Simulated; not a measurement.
# Monolayer Tl2S: surface electronic structure, part 2 of 4

How far below the vacuum do the levels of monolayer Tl2S lie, and where along the normal do they sit?

DFT, PBEsol, plane-wave PAW, default files, scalar-relativistic (the session's first sound run).

So far, ionisation potential, upper face (eV): step 3 (relaxing the atoms) 4.80.

## (4) Layer-resolved bands, DOS and potential

The main run: bands along the zone's path, the projected DOS and the planar potential.

input.yaml reads:

```yaml
crystal:
  lattice:
    - [6.7405651906, 0.0, 0.0]
    - [-3.3702825953, 5.8375006909, 0.0]
    - [0.0, 0.0, 18.3319344682]
  atoms:
    - { symbol: Tl, position: [0.9589906594, 0.6315257956, 0.5939230845] }
    - { symbol: Tl, position: [0.3684742044, 0.3274648638, 0.5939230845] }
    - { symbol: Tl, position: [0.6725351362, 0.0410093406, 0.5939230845] }
    - { symbol: S, position: [0.3333333333, 0.6666666667, 0.5146947124] }
    - { symbol: S, position: [0.0, 0.0, 0.509444622] }
    - { symbol: S, position: [0.6666666667, 0.3333333333, 0.4753301455] }
    - { symbol: Tl, position: [0.6612984806, 0.7047527274, 0.4057580789] }
    - { symbol: Tl, position: [0.2952472726, 0.9565457532, 0.4057580789] }
    - { symbol: Tl, position: [0.0434542468, 0.3387015194, 0.4057580789] }
kpoints:
  mp_grid: { grid: [6, 6, 1] }
scf:
  occupations: { method: fermi_dirac, width: 0.02 }
  n_extra_bands: 16
hamiltonian:
  xc: pbesol
  pseudopotentials: { kind: paw }
output:
  forces: true
  write_potential: true
  volumetric_format: []
  efg: { contact_densities: true }
  dos:
    projected: true
    de: 0.05
    e_range: [-30, 12]
    method: { smearing: { sigma: 0.12, scheme: gaussian } }
  eigenstates:
    kpoints:
      - [0.33333333, 0.33333333, 0.0]
      - [0.31666667, 0.31666667, 0.0]
      - [0.3, 0.3, 0.0]
      - [0.28333333, 0.28333333, 0.0]
      - [0.26666667, 0.26666667, 0.0]
      - [0.25, 0.25, 0.0]
      # [... 40 more points ...]
      - [0.36666667, 0.26666667, 0.0]
      - [0.35, 0.3, 0.0]
    e_range: [-8.0, 6.0]
    unfold:
      supercell_matrix: [[1, 0, 0], [0, 1, 0], [0, 0, 1]]
      layers:
        axis: 3
        edges: [0.18756, 0.423151, 0.467111, 0.53257, 0.577577, 0.812121]
efield:
  axis: 3
  dipole_correction: true
```

On the command line:

```sh
> dft run input.yaml --threads 4 --pin off --max-ram 8192MiB --backend cpu --events-out ev --progress --plain --runs-dir out
```

Numbers of over 12 decimals in the logs are rounded to 6 here.

The program printed:

```text
[...]
Tl: output.efg is read without spin–orbit coupling, which moves field gradients at and beside such atoms by some per cent and up to a factor of two; PAW files take it under magnetization.noncollinear and magnetization.spin_orbit
[...]
Crystal: 9 atoms, lattice volume = 721.326 Å³
Basis set: ecut = 420 eV, 14113 PW (Γ), exchange–correlation on 96×96×250 points (8 copies of the dense FFT grid, shifted against one another)
Bands: 64, of which v1, the nominal top of the filled ones, is band 48 counted from 1 (47 counted from 0)
Symmetry: 3 space group operations
[...]
k-points: 8 of 36 (time reversal used)
[...]
SCF iter   1: F=—  HF=-70430.947547 eV  |F-HF|=—  |Δ(HF+E_count)|=         —  Δρ=2.48e-3  dr2=7.56e-2  ethr=1.77e-3  p=0.007 e·Å  D=1.84e-3 V/Å  ΔV_dip=-0.03 eV  dr2_dipole=4.75e-5  V_vac-E_F(+/−)=3.97/4.00 eV  ⟨swp⟩=7.4  Hψ=2383  notcnv=0  defer=11
[...]
SCF iter   8: F=-70430.933622 eV  HF=-70430.933622 eV  |F-HF|=3.07e-8  |Δ(HF+E_count)|=   1.32e-6  Δρ=1.77e-6  dr2=2.96e-8  ethr=1.04e-10  p=0.011 e·Å  D=2.84e-3 V/Å  ΔV_dip=-0.05 eV  dr2_dipole=1.70e-11  V_vac-E_F(+/−)=4.06/4.12 eV  ⟨swp⟩=19.0  Hψ=4499  notcnv=0
SCF 1 converged in 8 iterations: F = -70430.933622 eV  dr2 = 2.96e-8
[...]
NSCF: frozen V_eff on 48 k-points
efield: sawtooth ramp at fractional position 0.9498 (kept from the solve that this one continues, or follows in the run), width 0.1000; the density the first Hamiltonian is built on has a dipole p = 0.011 e·Å; the dipole correction subtracts the counter field D = 2.84e-3 V/Å, which shifts the + side's vacuum level by -0.05 eV against the − side's; the planar-averaged density in the ramp window peaks in size at 1.0e-6 e/Å³
[...]
SCF converged after 8 iterations
Free energy (F): -70430.933622 eV
[...]
Internal energy: -70430.933622 eV  (E = F + TS)
E sigma→0 (E₀):  -70430.933622 eV
Fermi energy:    0.063544 eV
Dipole field:    D = 0.002847 V/Å  (p = 0.011350 e·Å, saw-weighted, corrected)
Work function:   Φ+ = 4.0646 eV   Φ− = 4.1168 eV
[...]
--- Forces (eV/Å), atoms counted from 1 ---
  atom   1  Tl    -0.00010271     0.00032332     0.03267445
  atom   2  Tl    -0.00022865    -0.00025061     0.03267445
  atom   3  Tl     0.00033136    -0.00007271     0.03267445
  atom   4  S      0.00000000     0.00000000     0.00011017
  atom   5  S      0.00000000    -0.00000000    -0.00121168
  atom   6  S     -0.00000000    -0.00000000    -0.00138851
  atom   7  Tl     0.00033889    -0.00197650    -0.03183505
  atom   8  Tl     0.00154225     0.00128174    -0.03183505
  atom   9  Tl    -0.00188114     0.00069476    -0.03183505
  max |Σ_I F_I| component: 2.82e-5 eV/Å
--- PAW observables at the nuclei: V_zz in 10²¹ V/m², potentials from the cell's mean, atoms counted from 1 ---
  atom   1  Tl V_zz =   -14.728835   η = 0.9466   by run symmetry: allowed
            electrostatic potential = -17122.180743 V   contact ρ = 15264694.834357 e/Å³
  atom   2  Tl V_zz =   -14.728835   η = 0.9466   by run symmetry: allowed
            electrostatic potential = -17122.180743 V   contact ρ = 15264694.834163 e/Å³
  atom   3  Tl V_zz =   -14.728835   η = 0.9466   by run symmetry: allowed
            electrostatic potential = -17122.180743 V   contact ρ = 15264694.834168 e/Å³
  atom   4  S  V_zz =    +0.229849   η = 0.0000   by run symmetry: allowed
            electrostatic potential = -1626.682972 V   contact ρ = 19702.989190 e/Å³
  atom   5  S  V_zz =    +0.353804   η = 0.0000   by run symmetry: allowed
            electrostatic potential = -1626.691008 V   contact ρ = 19703.029046 e/Å³
  atom   6  S  V_zz =    -0.156023   η = 0.0000   by run symmetry: allowed
            electrostatic potential = -1626.668931 V   contact ρ = 19702.889845 e/Å³
  atom   7  Tl V_zz =   -13.613969   η = 0.3742   by run symmetry: allowed
            electrostatic potential = -17122.181313 V   contact ρ = 15264695.118282 e/Å³
  atom   8  Tl V_zz =   -13.613969   η = 0.3742   by run symmetry: allowed
            electrostatic potential = -17122.181313 V   contact ρ = 15264695.118365 e/Å³
  atom   9  Tl V_zz =   -13.613969   η = 0.3742   by run symmetry: allowed
            electrostatic potential = -17122.181313 V   contact ρ = 15264695.118358 e/Å³
--- Band table (eV; the first three rows and the last of 8) ---
  k-point 0: bands = [... 44 lower, -1.7911, -0.7996, -0.7996, -0.7851, 1.7134, 1.9950, 2.0258, 2.2244, ... 12 higher]
  k-point 1: bands = [... 44 lower, -1.3679, -1.1028, -0.9176, -0.7312, 1.4402, 1.5232, 1.9260, 2.3445, ... 12 higher]
  k-point 2: bands = [... 44 lower, -1.3587, -1.2943, -0.8119, -0.6686, 1.0147, 1.6963, 2.4438, 2.6758, ... 12 higher]
  k-point 7: bands = [... 44 lower, -1.6186, -1.2453, -1.0880, -1.0406, 2.0248, 2.0645, 2.0704, 2.1578, ... 12 higher]
```

The job ended after 67 s (4 threads of Arm Neoverse V2, shared host; peak memory 2.2 GiB).

Numbers from this step:

| Quantity | Value |
| --- | --- |
| free energy | -70430.9336 eV |
| Fermi energy | 0.06354 eV |
| gap on the k-mesh | 1.378 eV |
| zero of energy | valence-band maximum |
| share of occupied states in no projected shell | 0.0022 of the occupied states in the window |
| ionisation potential, upper face | 4.762 eV |
| upper vacuum level less the lowest empty level (Kohn–Sham affinity) | 3.384 eV |
| ionisation potential, lower face | 4.815 eV |

A(k,E), total over k along the path and E. Zero: valence-band maximum.

Ten even steps from '_' (0.1 eV⁻¹) to '@' (9.2 eV⁻¹), each cell a mean:
```
============++======++%%@@%%++==----==------================
****++==++++==--::----::..::--========++==::::--------==****
------==--::::----::::::::::::::::::::--==++==------==------
____..::--========--..______..::--==++++--==++++==--::______
......::--------------::..::======----==========++====--::__
%%##**--::....::::--==##%%##==--::................::--==**%%
____..::--------------::....--------::..______________....__
______________________________________..............________
____________________________________________________________
____________________________________________________________
------------========================------============------
****++++++========----::::::----==++++++==--::::::--==++****
++==------------------======----::::::::----++**++++======++
__..::----::........::------::::............______........__
____________..::::....________..::::::..............________
____________________________________________________________
________........__________________....................______
------::::::::----====------====--::........::::::::::------
..::::::::::::::------======------------::::..........::....
==------::::....__________________......::--================
______......................................________________
____________________________________________________________
```
Columns: k along the path (Å⁻¹) from 0 to 1.47; rows upwards: E (eV) from -7.00 to 5.91.

A(k,E), top over k along the path and E. Zero: valence-band maximum.

Ten even steps from '0' (0.02 eV⁻¹) to '9' (2.84 eV⁻¹), each cell a mean:
```
432233443446874323333222233334
555444322332123333343222223455
333332233211221222234543333333
001223444310001234543355432000
121233333343124443334444544320
876321122348984321111211223469
001333333331113333220000000110
000000000000000000011111111000
000000000000000000000000000000
000000000000000000000000000000
222222222222222222222333333222
222222222221112222222111111222
322111111222322111011122222223
001111000011111100000000001100
000000001000000011100000000000
000000000000000000000000000000
000011110000000001111111111000
322222223332223332111112222223
111111112222322222221100001111
222211100000000000111233333222
000111111111111111111100000000
000000000000000000000000000000
```
Columns: k along the path (Å⁻¹) from 0 to 1.47; rows upwards: E (eV) from -7.00 to 5.91.

A(k,E), middle over k along the path and E. Zero: valence-band maximum.

Values in eV⁻¹, 12 rows by 16 columns, each cell a mean:
```
0.51 0.53 0.64 0.61 0.51 0.80 1.05 0.93 0.63 0.54 0.47 0.29 0.29 0.37 0.40 0.51
0.34 0.39 0.41 0.56 0.61 0.24 0.14 0.17 0.41 0.60 0.64 0.77 0.74 0.62 0.46 0.34
0.44 0.50 0.60 0.57 0.49 0.48 0.49 0.47 0.48 0.51 0.59 0.57 0.61 0.63 0.57 0.47
0.39 0.33 0.23 0.21 0.29 0.42 0.44 0.44 0.37 0.25 0.16 0.08 0.05 0.09 0.23 0.36
0.04 0.04 0.04 0.04 0.05 0.05 0.05 0.05 0.05 0.05 0.07 0.11 0.11 0.10 0.04 0.04
0.55 0.56 0.63 0.85 0.92 1.16 1.20 1.19 1.06 0.85 0.62 0.71 0.75 0.72 0.62 0.55
2.25 1.97 1.80 1.54 1.41 1.15 1.07 1.11 1.25 1.49 1.78 1.77 1.98 2.03 2.13 2.26
0.32 0.58 0.66 0.64 0.58 0.53 0.49 0.51 0.57 0.63 0.65 0.62 0.40 0.37 0.38 0.32
0.04 0.04 0.06 0.07 0.07 0.05 0.04 0.05 0.06 0.08 0.11 0.13 0.13 0.09 0.05 0.04
0.60 0.53 0.46 0.43 0.50 0.61 0.81 0.70 0.54 0.43 0.34 0.39 0.42 0.47 0.55 0.59
0.43 0.47 0.49 0.50 0.50 0.46 0.28 0.39 0.50 0.54 0.55 0.49 0.47 0.47 0.47 0.43
0.03 0.04 0.08 0.10 0.10 0.11 0.11 0.11 0.10 0.10 0.09 0.06 0.04 0.03 0.03 0.03
```
Columns: k along the path (Å⁻¹) from 0 to 1.47; rows upwards: E (eV) from -7.00 to 5.91.

A(k,E), bottom over k along the path and E. Zero: valence-band maximum.

Ten even steps from '_' (0.02 eV⁻¹) to '@' (2.76 eV⁻¹), each cell a mean:
```
====--==========----==**##**==--::--------::::::----========
##**++====++--::::::--::....--------==++==::--====----++**##
::--====--::::----::....::....::::::::--++**==------==----::
____..::--========--..______..::==++++++--==++++==--..______
..::..::------------==--::--++====------======++++++++==::..
@@##**--::......::--++%%@@%%==--::........::......::--==##@@
____..----------------::..::--------::::____________......__
____________________________________..................______
____________________________________________________________
____________________________________________________________
::::::::::::::::::::::......::::::::::::::------------::::::
::::::--::::::::::::::::..::::::::::----::::........::::::::
----::............::::::----::::....__......::::::::::::::--
____........______..............____________________....____
______________....______________......______________________
____________________________________________________________
________........__________________....................______
::::::::....::::------------------::..................::::::
......::::::::::::::::::--::::::::::::::::::................
------::::....______________________......::----------------
________..................................__________________
____________________________________________________________
```
Columns: k along the path (Å⁻¹) from 0 to 1.47; rows upwards: E (eV) from -7.00 to 5.91.

Peaks of A(k,E) at the labelled points: for each region the eleven nearest the zero at most, each over 6 % of that point's highest, and the highest may be left out; weight and spread sum the levels within three half widths or 0.3 eV, so near peaks share levels. Peaks of the spectral function, the first 40 of 132 rows:

```csv
point,weight on,E (eV),A (1/eV),weight near the peak,rms spread of levels (eV)
K,total,-4.62,7.502,3,0.091
K,total,-4.46,5.508,3,0.091
K,total,-1.54,10.43,3,0.037
K,total,-1,12.3,3,0.007
K,total,-0.6,5.988,3,0.087
K,total,-0.44,8.28,3,0.087
K,total,2.72,15.35,6,0.068
K,total,2.78,15.16,6,0.068
K,total,4.5,5.826,2,0.057
K,total,4.58,5.943,2,0.057
K,total,4.94,5.94,3,0.101
K,top,-4.62,2.604,0.813,0.057
K,top,-1.54,2.097,0.626,0.038
K,top,-0.98,0.97,0.217,0.007
K,top,-0.6,1.18,0.648,0.086
K,top,-0.44,1.798,0.648,0.086
K,top,2.72,4.728,1.875,0.068
K,top,2.78,4.769,1.875,0.068
K,top,4.5,1.828,0.639,0.057
K,top,4.58,1.919,0.639,0.057
K,top,4.94,2.132,0.846,0.107
K,top,5.18,2.057,1.099,0.132
K,middle,-5.38,0.93,0.317,0.056
K,middle,-4.62,1.759,0.717,0.092
K,middle,-4.46,1.348,0.717,0.092
K,middle,-1.54,3.383,0.96,0.037
K,middle,-1,6.796,1.696,0.007
K,middle,-0.6,1.718,0.821,0.086
K,middle,-0.44,2.391,0.821,0.086
K,middle,2.7,2.718,0.903,0.062
K,middle,4.5,0.93,0.327,0.057
K,middle,4.58,0.951,0.327,0.057
K,middle,5.1,1.097,0.452,0.109
K,bottom,-5.46,2.232,0.84,0.092
K,bottom,-5.38,2.157,0.793,0.056
K,bottom,-4.44,1.812,0.597,0.088
K,bottom,-1.54,2.214,0.645,0.037
K,bottom,-0.98,1.109,0.249,0.006
K,bottom,-0.6,1.338,0.64,0.09
K,bottom,-0.44,1.627,0.64,0.09
```

The DOS has structure finer than the step of the table below, so its rows give means over 1 eV, whole bins alone (the curve runs from -14.0 to 5.47 eV). Peaks (eV: height): total -10.1: 148; Tl 5d -10.1: 147; S 3p -2.3: 3.64, -1.1: 7.93, -0.5: 5.41, -0.1: 5.06; Tl 6s -5.3: 4.42, -4.7: 4.23, -4.3: 4.19, -4.0: 3.27; Tl 6p 2.1: 4.42, 3.1: 7.33, 4.2: 7.99, 5.1: 5.59.

DOS against E, zero at the valence-band maximum; means over each step; values in states/eV/cell:

```csv
E (eV),total,Tl 5d,S 3p,Tl 6s,Tl 6p,S 3s
-13,7.9e-4,0,0,1.2e-4,1.4e-4,5.0e-4
-12,6.00,1.21,0.00270,0.260,0.898,3.61
-11,0.573,0.562,0.00614,0.00139,0.00159,0.00114
-10,57.3,56.2,0.352,0.118,0.232,0.424
-9,2.09,1.50,0.00535,0.0151,0.0962,0.465
-8,0,0,0,0,0,0
-7,0.0333,8.3e-4,0.00798,0.0225,0.00189,1.4e-5
-6,2.89,0.0561,0.702,1.80,0.276,0.0469
-5,5.70,0.0926,1.43,3.31,0.562,0.305
-4,3.37,0.0308,0.520,2.38,0.254,0.172
-3,0.442,0.00807,0.256,0.0297,0.143,0.00115
-2,3.86,0.0670,2.26,0.417,1.06,0.00981
-1,9.06,0.123,5.61,1.16,2.06,0.0197
0,4.65,0.0368,2.50,0.976,1.08,0.0148
1,0.174,4.0e-4,0.00341,0.00264,0.140,0.0229
2,2.85,0.00768,0.129,0.163,2.22,0.244
3,7.01,0.0228,0.641,0.483,5.40,0.233
4,6.70,0.0212,0.758,0.330,4.96,0.154
```

This run's widths, added to any smearing of the DOS itself: Gaussian 0.6 eV, Lorentzian 0.1 eV plus 0.05 an eV of depth. Table of intensity by binding energy, zero at the valence-band maximum; values in % of the maximum within 13 eV:

```csv
binding energy (eV),21.2 eV,150 eV,1486.7 eV,8047.8 eV
-1.0,1.74,0.477,0.160,0.181
-0.5,8.21,1.77,0.309,0.402
0.0,51.9,10.5,1.26,1.84
0.5,87.2,17.7,2.00,2.77
1.0,99.5,20.4,2.17,2.61
1.5,71.1,14.5,1.64,1.99
2.0,42.0,8.54,1.10,1.34
2.5,32.2,6.56,0.923,1.09
3.0,8.91,2.08,0.536,0.703
3.5,7.20,1.88,0.748,1.33
4.0,17.4,4.28,1.49,3.03
4.5,27.4,6.77,2.09,4.11
5.0,30.1,7.41,2.18,4.09
5.5,28.1,6.89,2.13,3.85
6.0,17.2,4.53,1.77,2.90
6.5,7.61,2.76,1.54,2.06
7.0,2.43,2.11,1.66,1.82
7.5,1.12,2.53,2.26,2.33
8.0,0.707,3.74,3.49,3.53
8.5,0.502,6.71,6.33,6.36
9.0,0.381,16.0,15.1,15.1
9.5,-,45.1,43.8,43.8
10.0,-,95.5,95.4,95.4
10.5,-,71.7,71.3,71.2
11.0,-,25.0,23.6,23.6
11.5,-,14.9,10.9,11.0
12.0,-,14.4,8.17,8.25
12.5,-,7.93,4.58,4.63
13.0,-,3.57,2.42,2.44
13.5,-,2.07,1.56,1.57
14.0,-,1.41,1.12,1.13
```

Maxima picked by a test of local sharpness, so broad peaks and shoulders can be missing; peaks within 0.45 eV of a curve's cut are left out. Valence peaks, by row:

```csv
photon energy (eV),binding energy (eV),height (% of the maximum within 13 eV),main shell,its share (%)
21.2,5.202,30.51,S 3p,61.39
21.2,1.052,100,S 3p,79.72
150,10.15,100,Tl 5d,97.66
150,1.052,20.53,S 3p,92.77
1487,10.15,100,Tl 5d,99.59
8048,10.15,100,Tl 5d,99.54
```

(Part 2 of 4 ends here.)

[Logs are printed without paths, hosts, clocks, repeated set-up lines and the standing remarks that a program may print on its own settings, such as how far it seeks lower states.]

[Hosts, paths, dates, database ids (printed as entryN), source tags and the programs' standing remarks are cut or masked in the printed files.]

[Maps of the electrostatic potential energy from the program leave out the sawtooth potential of an applied field or a dipole correction, so their vacuum need not be flat; work functions include it.]
